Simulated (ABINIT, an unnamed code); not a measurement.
**CaCd2P2 (P-3m1): G0W0 with ABINIT, start to end**

Aim: the G0W0 gap of CaCd2P2 (P-3m1) on LDA, step by step.

Program: ABINIT 10.8.3. Level of theory: LDA and many-body steps on it, plane waves. Results are calculated unless marked as measured.

**1. Set-up**

The structure is trigonal, space group P-3m1 (No. 164). Conventional cell: a = 4.277 Å, b = 4.277 Å, c = 7.031 Å, α = 90.00°, β = 90.00°, γ = 120.00°. Nearest to Ca lie 6 P at 2.99 Å. Cd has 4 P at 2.62 to 2.79 Å nearest. Nearest to P lie 4 Cd at 2.62 to 2.79 Å and 3 Ca at 2.99 Å. Farther neighbours are not listed.

Structure file:

```cif
data_structure
_symmetry_space_group_name_H-M 'P-3m1'
_symmetry_Int_Tables_number 164
_cell_length_a 4.2770
_cell_length_b 4.2770
_cell_length_c 7.0310
_cell_angle_alpha 90.000
_cell_angle_beta 90.000
_cell_angle_gamma 120.000
_cell_volume 111.38
loop_
_atom_site_label
_atom_site_type_symbol
_atom_site_symmetry_multiplicity
_atom_site_Wyckoff_symbol
_atom_site_fract_x
_atom_site_fract_y
_atom_site_fract_z
_atom_site_occupancy
Ca1 Ca 1 a 0.00000 0.00000 0.00000 1
Cd1 Cd 2 d 0.33333 0.66667 0.63690 1
P1 P 2 d 0.33333 0.66667 0.24050 1
```

The cell and positions come from the Crystallography Open Database and are kept as given unless a step says otherwise.

**2. Ground state**

This step: ABINIT 10.8.3; DFT, LDA, plane waves, norm-conserving pseudopotentials.

The ground-state density comes first.

Input file run.abi:

```
acell 3*1.0 Angstrom
rprim 
  4.277000000008 -0.000000000002 0.000000000000
  -2.138500000002 3.703990651994 0.000000000000
  0.000000000000 0.000000000000 7.031000000000
ntypat 3
znucl 20 48 15
natom 5
typat 1 2 2 3 3
xred 
  0.000000000000 0.000000000000 0.000000000000
  0.333333333333 0.666666666667 0.636900000000
  0.666666666667 0.333333333333 0.363100000000
  0.333333333333 0.666666666667 0.240500000000
  0.666666666667 0.333333333333 0.759500000000
pp_dirpath "pseudos"
pseudos "Ca.upf, Cd.upf, P.upf"
ecut 47
ngkpt 6 6 4
nshiftk 1
shiftk 0 0 0
kptopt 1
chksymbreak 0
nband 36
occopt 1
tolvrs 1e-10
nstep 60
prtwf 0
optforces 0
optstress 0
indata_prefix "in"
outdata_prefix "out"
tmpdata_prefix "tmp"
```

Run with:

```console
OMP_NUM_THREADS=1 mpirun -n 8 abinit run.abi > log
```

Numbers of over 12 decimals in the logs are rounded to 6 here.

Log:

```text
.Version 10.8.3 of ABINIT. v10.8.2 released Aug 2026.

 Symmetries : space group P-3 m 1 (#164); Bravais hP (primitive hexag.)
================================================================================
 Values of the parameters that define the memory need of the present run
     intxc =       0    ionmov =       0      iscf =       7    lmnmax =       6
     lnmax =       6     mgfft =      90  mpssoang =       3    mqgrid =    4101
     natom =       5  nloc_mem =       1    nspden =       1   nspinor =       1
    nsppol =       1      nsym =      12    n1xccc =    2501    ntypat =       3
    occopt =       1   xclevel =       1
-    mband =          36        mffmem =           1         mkmem =           3
       mpw =       11596          nfft =      225000          nkpt =          24
================================================================================
  Rough estimation (10% accuracy) of disk space for files :
================================================================================

--------------------------------------------------------------------------------
------------- Echo of variables that govern the present computation ------------
--------------------------------------------------------------------------------
 -outvars: echo values of preprocessed input variables --------
            acell      1.8897261259E+00  1.8897261259E+00  1.8897261259E+00 Bohr

      chksymbreak           0
             ecut      4.70000000E+01 Hartree
-          fftalg         312

              ixc       -1012
              kpt      0.00000000E+00  0.00000000E+00  0.00000000E+00
                       1.66666667E-01  0.00000000E+00  0.00000000E+00
                       3.33333333E-01  0.00000000E+00  0.00000000E+00
                       5.00000000E-01  0.00000000E+00  0.00000000E+00
                       1.66666667E-01  1.66666667E-01  0.00000000E+00
                       3.33333333E-01  1.66666667E-01  0.00000000E+00
                       3.33333333E-01  3.33333333E-01  0.00000000E+00
                       0.00000000E+00  0.00000000E+00  2.50000000E-01
                       1.66666667E-01  0.00000000E+00  2.50000000E-01
   [... 13 further rows ...]
                       3.33333333E-01  1.66666667E-01  5.00000000E-01
                       3.33333333E-01  3.33333333E-01  5.00000000E-01
         kptrlatt        6    0    0      0    6    0      0    0    4
          kptrlen      4.84941518E+01
P           mkmem           3
            natom           5
            nband          36
            ngfft          50      50      90
             nkpt          24
            nstep          60
             nsym          12
           ntypat           3
              occ      2.000000  2.000000  2.000000  2.000000  2.000000  2.000000
                       2.000000  2.000000  2.000000  2.000000  2.000000  2.000000
                       2.000000  2.000000  2.000000  2.000000  2.000000  2.000000
                       2.000000  2.000000  2.000000  2.000000  2.000000  2.000000
                       2.000000  2.000000  2.000000  2.000000  2.000000  2.000000
                       0.000000  0.000000  0.000000  0.000000  0.000000  0.000000
        optforces           0
        optstress           0
            prtwf           0
            rprim      4.2770000000E+00 -2.0000000000E-12  0.0000000000E+00
[...]
spgroup         164

           tolvrs      1.00000000E-10

             xred      0.0000000000E+00  0.0000000000E+00  0.0000000000E+00
[...]
znucl       20.00000   48.00000   15.00000

================================================================================

 chkinp: Checking input parameters for consistency.

================================================================================
== DATASET  1 ==================================================================
-   mpi_nproc: 8, omp_nthreads: 1 (-1 if OMP is not activated)

--- !DatasetInfo
iteration_state: {dtset: 1, }
dimensions: {natom: 5, nkpt: 24, mband: 36, nsppol: 1, nspinor: 1, nspden: 1, mpw: 11596, }
cutoff_energies: {ecut:  47.0, pawecutdg:  -1.0, }
electrons: {nelect:   6.00000000E+01, charge:   0.00000000E+00, occopt:   1.00000000E+00, tsmear:   1.00000000E-02, }

 Real(R)+Recip(G) space primitive vectors, cartesian coordinates (Bohr,Bohr^-1):
 R(1)=  8.0823586  0.0000000  0.0000000  G(1)=  0.1237263  0.0714334  0.0000000
 R(2)= -4.0411793  6.9995279  0.0000000  G(2)=  0.0000000  0.1428668  0.0000000
 R(3)=  0.0000000  0.0000000 13.2866644  G(3)=  0.0000000  0.0000000  0.0752634
 Unit cell volume ucvol=  7.5166241E+02 bohr^3
 Angles (23,13,12)=  9.00000000E+01  9.00000000E+01  1.20000000E+02 degrees

 getcut: wavevector=  0.0000  0.0000  0.0000  ngfft=  50  50  90
         ecut(hartree)=     47.000   => boxcut(ratio)=   2.00509

--- Pseudopotential description ------------------------------------------------
- Ca Generated using ONCVPSP code by D. R. Hamann
- 20.00000  10.00000  180309                  znucl, zion, pspdat
12 -1012 2 -1 1724                            pspcod,pspxc,lmax,lloc,mmax
     nproj     2     2     2
  pspatm : epsatm=   12.51424511
         --- l  ekb(1:nproj) -->
[...]
pspatm: atomic psp has been read  and splines computed

- Cd Generated using ONCVPSP code by D. R. Hamann
- 48.00000  20.00000  180309                  znucl, zion, pspdat
12 -1012 2 -1 1336                            pspcod,pspxc,lmax,lloc,mmax
     nproj     2     2     2
  pspatm : epsatm=   23.37058476
         --- l  ekb(1:nproj) -->
[...]
pspatm: atomic psp has been read  and splines computed

- P Generated using ONCVPSP code by D. R. Hamann
- 15.00000   5.00000  180309                  znucl, zion, pspdat
12 -1012 2 -1 1298                            pspcod,pspxc,lmax,lloc,mmax
     nproj     2     2     2
  pspatm : epsatm=    7.03163270
         --- l  ekb(1:nproj) -->
[...]
pspatm: atomic psp has been read  and splines computed

   4.39912080E+03                                ecore*ucvol(ha*bohr**3)
--------------------------------------------------------------------------------

_setup2: Arith. and geom. avg. npw (full set) are   11566.438   11566.420

================================================================================

--- !BeginCycle
iteration_state: {dtset: 1, }
solver: {iscf: 7, nstep: 60, nline: 4, wfoptalg: 0, }
tolerances: {tolvrs: 1.00E-10, }

     iter   Etot(hartree)      deltaE(h)  residm     vres2
 ETOT  1  -384.35960668516    -3.844E+02 3.706E+00 1.830E+05
 ETOT  2  -389.46122990571    -5.102E+00 1.281E+00 2.135E+05
 ETOT  3  -401.06117125684    -1.160E+01 2.588E-01 3.587E+04
 ETOT  4  -402.50110967029    -1.440E+00 5.479E-02 1.460E+04
 ETOT  5  -402.94450825044    -4.434E-01 4.564E-02 5.567E+03
 ETOT  6  -403.17910429781    -2.346E-01 1.610E-02 1.539E+03
 ETOT  7  -403.22194770443    -4.284E-02 1.246E-02 7.644E+02
 ETOT  8  -403.26186000155    -3.991E-02 9.343E-03 5.065E+01
 ETOT  9  -403.26415973627    -2.300E-03 7.010E-03 1.012E+01
 ETOT 10  -403.26475009046    -5.904E-04 5.089E-03 6.324E-03
[...]
ETOT 16  -403.26475639428    -2.149E-09 2.020E-03 2.224E-05
 ETOT 17  -403.26475639506    -7.772E-10 7.079E-03 1.027E-06
 ETOT 18  -403.26475639512    -6.008E-11 1.035E-03 5.987E-09
 ETOT 19  -403.26475639513    -1.194E-11 1.786E-03 2.865E-09
 ETOT 20  -403.26475639512     8.583E-12 6.436E-04 2.028E-11

 At SCF step   20       vres2   =  2.03E-11 < tolvrs=  1.00E-10 =>converged.

--- !ResultsGS
iteration_state: {dtset: 1, }
comment   : Summary of ground state results
lattice_vectors:
- [  8.0823586,  -0.0000000,   0.0000000, ]
- [ -4.0411793,   6.9995279,   0.0000000, ]
- [  0.0000000,   0.0000000,  13.2866644, ]
lattice_lengths: [   8.08236,    8.08236,   13.28666, ]
lattice_angles: [ 90.000,  90.000, 120.000, ] # degrees, (23, 13, 12)
lattice_volume:   7.5166241E+02
convergence: {deltae:  8.583E-12, res2:  2.028E-11, residm:  6.436E-04, diffor:  0.000E+00, }
etotal    :  -4.03264756E+02
entropy   :   0.00000000E+00
fermie    :   2.53399587E-01
cartesian_stress_tensor: null
pressure_GPa: null
xred      :
- [  0.0000E+00,   0.0000E+00,   0.0000E+00, Ca]
- [  3.3333E-01,   6.6667E-01,   6.3690E-01, Cd]
- [  6.6667E-01,   3.3333E-01,   3.6310E-01, Cd]
- [  3.3333E-01,   6.6667E-01,   2.4050E-01,  P]
- [  6.6667E-01,   3.3333E-01,   7.5950E-01,  P]
cartesian_forces: null
force_length_stats: {min: null, max: null, mean: null, }

 Integrated electronic density in atomic spheres:
 ------------------------------------------------
 Atom  Sphere_radius  Integrated_density
[...]
================================================================================

 ----iterations are completed or convergence reached----

 Mean square residual over all n,k,spin=   42.314E-07; max=  64.357E-05
 reduced coordinates (array xred) for    5 atoms
       0.000000000000      0.000000000000      0.000000000000
       0.333333333333      0.666666666667      0.636900000000
       0.666666666667      0.333333333333      0.363100000000
       0.333333333333      0.666666666667      0.240500000000
       0.666666666667      0.333333333333      0.759500000000
 rms dE/dt=  0.0000E+00; max dE/dt=  0.0000E+00; dE/dt below (all hartree)
    1       0.000000000000      0.000000000000      0.000000000000
    2       0.000000000000      0.000000000000      0.000000000000
    3       0.000000000000      0.000000000000      0.000000000000
    4       0.000000000000      0.000000000000      0.000000000000
    5       0.000000000000      0.000000000000      0.000000000000

 cartesian coordinates (angstrom) at end:
    1      0.000000     0.000000     0.000000
    2      1.33e-12     2.469327     4.478044
    3      2.138500     1.234664     2.552956
    4      1.33e-12     2.469327     1.690956
    5      2.138500     1.234664     5.340045
 length scales=  1.889726125908  1.889726125908  1.889726125908 bohr
              =  1.000000000000  1.000000000000  1.000000000000 angstroms
 prteigrs : about to open file out_EIG
 Fermi (or HOMO) energy (hartree) =   0.25340   Average Vxc (hartree)=  -0.38231
 Eigenvalues (hartree) for nkpt=  24  k points:
 kpt#   1, nband= 36, wtk=  0.00694, kpt=  0.0000  0.0000  0.0000 (reduced coord)
  -3.51009   -3.51004   -2.08255   -2.08231   -2.08231   -2.08221   -2.08204   -2.08204
  -1.23503   -0.54792   -0.54517   -0.54517   -0.15560   -0.13331   -0.07582   -0.07582
  -0.07478   -0.07478   -0.06113   -0.06113   -0.05491   -0.04826   -0.04826   -0.04632
   0.06864    0.20801    0.20801    0.24877    0.25340    0.25340    0.27856    0.28942
   0.33861    0.34806    0.34807    0.38688
 prteigrs : prtvol=0 or 1, do not print more k-points.

--- !EnergyTerms
iteration_state     : {dtset: 1, }
comment             : Components of total free energy in Hartree
kinetic             :  1.40858093733015E+02
hartree             :  1.40615151177984E+02
xc                  : -5.95167685746813E+01
Ewald energy        : -2.17881887038009E+02
psp_core            :  5.85252201227591E+00
local_psp           : -4.26110382904151E+02
non_local_psp       :  1.29185151984476E+01
total_energy        : -4.03264756395120E+02
total_energy_eV     : -1.09733930456590E+04
band_energy         : -4.45972010978929E+01

== END DATASET(S) ==============================================================
================================================================================

 -outvars: echo values of variables after computation  --------
           etotal     -4.0326475640E+02
            nband          36
             nkpt          24
          spgroup         164
 [... the other variables as echoed above ...]

 Calculation completed.
```

Elapsed: 94 s, on 8 MPI ranks of Arm Neoverse V2, shared host; peak memory 1 GiB; 13 min of CPU time.

Numbers from this step:

* total energy: -10973.3930 eV
* gap: 0.6846 eV
* k of the valence top: 0, 0, 0
* k of the conduction bottom: 0, 0, 0
* least direct gap: 0.6846 eV

The gap is direct, at Γ.

**3. Empty states on the mesh, 3×3×2 mesh, 398 bands**

The sums over transitions need many empty states on a uniform mesh; this step solves for them.

run.abi, as its differences from that of step 2:

```diff
@@ -18,3 +18,3 @@
 ecut 47
-ngkpt 6 6 4
+ngkpt 3 3 2
 nshiftk 1
@@ -23,9 +23,10 @@
 chksymbreak 0
-nband 36
-occopt 1
-tolvrs 1e-10
+iscf -2
+irdden 1
+istwfk *1
+nband 398
+nbdbuf 36
+tolwfr 1e-09
 nstep 60
-prtwf 0
-optforces 0
-optstress 0
+prtvol 0
 indata_prefix "in"
```

Log:

```text
.Version 10.8.3 of ABINIT. v10.8.2 released Aug 2026.

 Symmetries : space group P-3 m 1 (#164); Bravais hP (primitive hexag.)
[... echo of the input left out ...]
== DATASET  1 ==================================================================
-   mpi_nproc: 8, omp_nthreads: 1 (-1 if OMP is not activated)
-    --> not optimal distribution: autoparal keyword recommended in input file <--

--- !DatasetInfo
iteration_state: {dtset: 1, }
dimensions: {natom: 5, nkpt: 6, mband: 398, nsppol: 1, nspinor: 1, nspden: 1, mpw: 11634, }
cutoff_energies: {ecut:  47.0, pawecutdg:  -1.0, }
electrons: {nelect:   6.00000000E+01, charge:   0.00000000E+00, occopt:   1.00000000E+00, tsmear:   1.00000000E-02, }

 Real(R)+Recip(G) space primitive vectors, cartesian coordinates (Bohr,Bohr^-1):
 R(1)=  8.0823586  0.0000000  0.0000000  G(1)=  0.1237263  0.0714334  0.0000000
 R(2)= -4.0411793  6.9995279  0.0000000  G(2)=  0.0000000  0.1428668  0.0000000
 R(3)=  0.0000000  0.0000000 13.2866644  G(3)=  0.0000000  0.0000000  0.0752634
 Unit cell volume ucvol=  7.5166241E+02 bohr^3
 Angles (23,13,12)=  9.00000000E+01  9.00000000E+01  1.20000000E+02 degrees

 getcut: wavevector=  0.0000  0.0000  0.0000  ngfft=  50  50  90
         ecut(hartree)=     47.000   => boxcut(ratio)=   2.00509

--- Pseudopotential description ------------------------------------------------
- Ca Generated using ONCVPSP code by D. R. Hamann
- 20.00000  10.00000  180309                  znucl, zion, pspdat
12 -1012 2 -1 1724                            pspcod,pspxc,lmax,lloc,mmax
     nproj     2     2     2
  pspatm : epsatm=   12.51424511
         --- l  ekb(1:nproj) -->
             0   10.026170    0.975458
             1    2.942990    0.445396
             2   -3.490458   -1.115963
 pspatm: atomic psp has been read  and splines computed

- Cd Generated using ONCVPSP code by D. R. Hamann
- 48.00000  20.00000  180309                  znucl, zion, pspdat
12 -1012 2 -1 1336                            pspcod,pspxc,lmax,lloc,mmax
     nproj     2     2     2
  pspatm : epsatm=   23.37058476
         --- l  ekb(1:nproj) -->
[...]
pspatm: atomic psp has been read  and splines computed

- P Generated using ONCVPSP code by D. R. Hamann
- 15.00000   5.00000  180309                  znucl, zion, pspdat
12 -1012 2 -1 1298                            pspcod,pspxc,lmax,lloc,mmax
     nproj     2     2     2
  pspatm : epsatm=    7.03163270
         --- l  ekb(1:nproj) -->
[...]
pspatm: atomic psp has been read  and splines computed

--------------------------------------------------------------------------------

================================================================================
 prteigrs : about to open file out_EIG
 Non-SCF case, kpt    1 (  0.00000  0.00000  0.00000), residuals and eigenvalues=
  3.42E-10  3.38E-10  6.32E-10  7.55E-10  7.45E-10  6.26E-10  8.53E-10  8.00E-10
  6.49E-10  8.92E-11  1.13E-10  1.84E-10  7.37E-10  2.07E-10  1.52E-10  4.19E-10
  2.47E-10  2.71E-10  1.27E-10  6.90E-10  2.88E-10  1.23E-10  3.79E-10  1.50E-10
[...]
7.39E-05  1.17E-05  3.73E-05  6.43E-05  2.28E-04  3.66E-04
 -3.5101E+00 -3.5100E+00 -2.0826E+00 -2.0823E+00 -2.0823E+00 -2.0822E+00
 -2.0820E+00 -2.0820E+00 -1.2350E+00 -5.4792E-01 -5.4517E-01 -5.4517E-01
[...]
4.5041E+00  4.5154E+00  4.5242E+00  4.5471E+00  4.5474E+00  4.5476E+00
  4.5538E+00  4.5627E+00
 prteigrs : prtvol=0 or 1, do not print more k-points.

--- !ResultsGS
iteration_state: {dtset: 1, }
comment   : Summary of ground state results
lattice_vectors:
- [  8.0823586,  -0.0000000,   0.0000000, ]
- [ -4.0411793,   6.9995279,   0.0000000, ]
- [  0.0000000,   0.0000000,  13.2866644, ]
lattice_lengths: [   8.08236,    8.08236,   13.28666, ]
lattice_angles: [ 90.000,  90.000, 120.000, ] # degrees, (23, 13, 12)
lattice_volume:   7.5166241E+02
convergence: {deltae:  0.000E+00, res2:  0.000E+00, residm:  9.926E-10, diffor:  0.000E+00, }
etotal    :  -4.03264756E+02
entropy   :   0.00000000E+00
fermie    :   2.53399587E-01
cartesian_stress_tensor: null
pressure_GPa: null
xred      :
- [  0.0000E+00,   0.0000E+00,   0.0000E+00, Ca]
- [  3.3333E-01,   6.6667E-01,   6.3690E-01, Cd]
- [  6.6667E-01,   3.3333E-01,   3.6310E-01, Cd]
- [  3.3333E-01,   6.6667E-01,   2.4050E-01,  P]
- [  6.6667E-01,   3.3333E-01,   7.5950E-01,  P]
cartesian_forces: null
force_length_stats: {min: null, max: null, mean: null, }

 Integrated electronic density in atomic spheres:
 ------------------------------------------------
 Atom  Sphere_radius  Integrated_density
[...]
================================================================================

 ----iterations are completed or convergence reached----

 Mean square residual over all n,k,spin=   39.270E-11; max=  99.258E-11
 reduced coordinates (array xred) for    5 atoms
[...]
0.333333333333      0.666666666667      0.240500000000
       0.666666666667      0.333333333333      0.759500000000

 cartesian coordinates (angstrom) at end:
    1      0.000000     0.000000     0.000000
    2      1.33e-12     2.469327     4.478044
    3      2.138500     1.234664     2.552956
    4      1.33e-12     2.469327     1.690956
    5      2.138500     1.234664     5.340045
 length scales=  1.889726125908  1.889726125908  1.889726125908 bohr
              =  1.000000000000  1.000000000000  1.000000000000 angstroms
 prteigrs : about to open file out_EIG
 Eigenvalues (hartree) for nkpt=   6  k points:
 kpt#   1, nband=398, wtk=  0.05556, kpt=  0.0000  0.0000  0.0000 (reduced coord)
[...]
4.39512    4.39519    4.39519    4.41165    4.42207    4.42900    4.42900    4.45349
   4.45349    4.48501    4.48701    4.49420    4.49424    4.50401    4.50414    4.51540
   4.52419    4.54705    4.54735    4.54763    4.55384    4.56275
 prteigrs : prtvol=0 or 1, do not print more k-points.

== END DATASET(S) ==============================================================
================================================================================

 -outvars: echo values of variables after computation  --------
            nband         398
             nkpt           6
          spgroup         164
 [... the other variables as echoed above ...]

 Calculation completed.
```

Elapsed: 6.5 min, on 8 MPI ranks; peak memory 1.2 GiB.

Numbers from this step:

```
gap                                                           : 0.6846 eV
k of the valence top                                          : 0, 0, 0
k of the conduction bottom                                    : 0, 0, 0
least direct gap                                              : 0.6846 eV
k points computed                                             : 6
lowest point of the top converged band, above the valence top : 107.6423 eV
```

On this mesh the gap is 0.685 eV.

(Part 1 of 2 ends here.)

[Paths, hosts, dates, memory and timing lines, banners, echoed tables and standing remarks are left out of the program output.]

[Logs are printed without paths, hosts, clocks, repeated set-up lines and the standing remarks that a program may print on its own settings, such as how far it seeks lower states.]

[Runs of the session that timed out or met a known fault of the program may be left out.]

[Hosts, paths, dates, database ids (printed as entryN), source tags and the programs' standing remarks are cut or masked in the printed files.]

[G0W0 gaps are taken among the corrected bands and points alone; a level outside them can change the order at an edge.]

[Where the unnamed code stands beside ABINIT at settings called matched, ABINIT's density can come from a denser mesh and the files from another edition; pairs whose starting gaps differed by over 0.03 eV were left out, so agreement reads better than it is.]
